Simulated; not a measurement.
# Calculated records

```cif
data_bamoo3
_symmetry_space_group_name_H-M 'Pm-3m'
_symmetry_Int_Tables_number 221
_cell_length_a 4.0096
_cell_length_b 4.0096
_cell_length_c 4.0096
_cell_angle_alpha 90.000
_cell_angle_beta 90.000
_cell_angle_gamma 90.000
_cell_volume 64.46
loop_
_atom_site_label
_atom_site_type_symbol
_atom_site_symmetry_multiplicity
_atom_site_Wyckoff_symbol
_atom_site_fract_x
_atom_site_fract_y
_atom_site_fract_z
_atom_site_occupancy
Ba1 Ba 1 b 0.50000 0.50000 0.50000 1
Mo1 Mo 1 a 0.00000 0.00000 0.00000 1
O1 O 3 d 0.00000 0.50000 0.00000 1
_calc_subject 'BaMoO3 (Pm-3m): relaxing the cell for a phonon run'
_calc_method 'DFT PBEsol, scalar-relativistic, plane waves, PAW; PAW set soft_1'
_calc_program 'unnamed code'
_calc_settings_of_one_run 'cutoff 420 eV, 12×12×12 k-mesh, Methfessel-Paxton occupations, smearing width 0.2 eV, PAW set soft 1'
_calc_cost '3 runs, 23 s in all on 4 threads of Arm Neoverse V1, shared host (the runs of this entry)'
_calc_notes 'This run has no spin polarisation, although Mo can carry a moment. Spin-orbit coupling is left out, which can matter for the heavy elements here. The PAW files were made for PBE and serve the other functionals too.'
_calc_space_group_after_relaxation_within_0p01_a 'Pm-3m'
_calc_lattice_constant_a '4.010 Å'
_calc_lattice_constant_b '4.010 Å'
_calc_lattice_constant_c '4.010 Å'
_calc_volume_per_atom '12.9 Å³'
```

[Logs are printed without paths, hosts, clocks, repeated set-up lines and the standing remarks that a program may print on its own settings, such as how far it seeks lower states.]

[Hosts, paths, dates, database ids (printed as entryN), source tags and the programs' standing remarks are cut or masked in the printed files.]
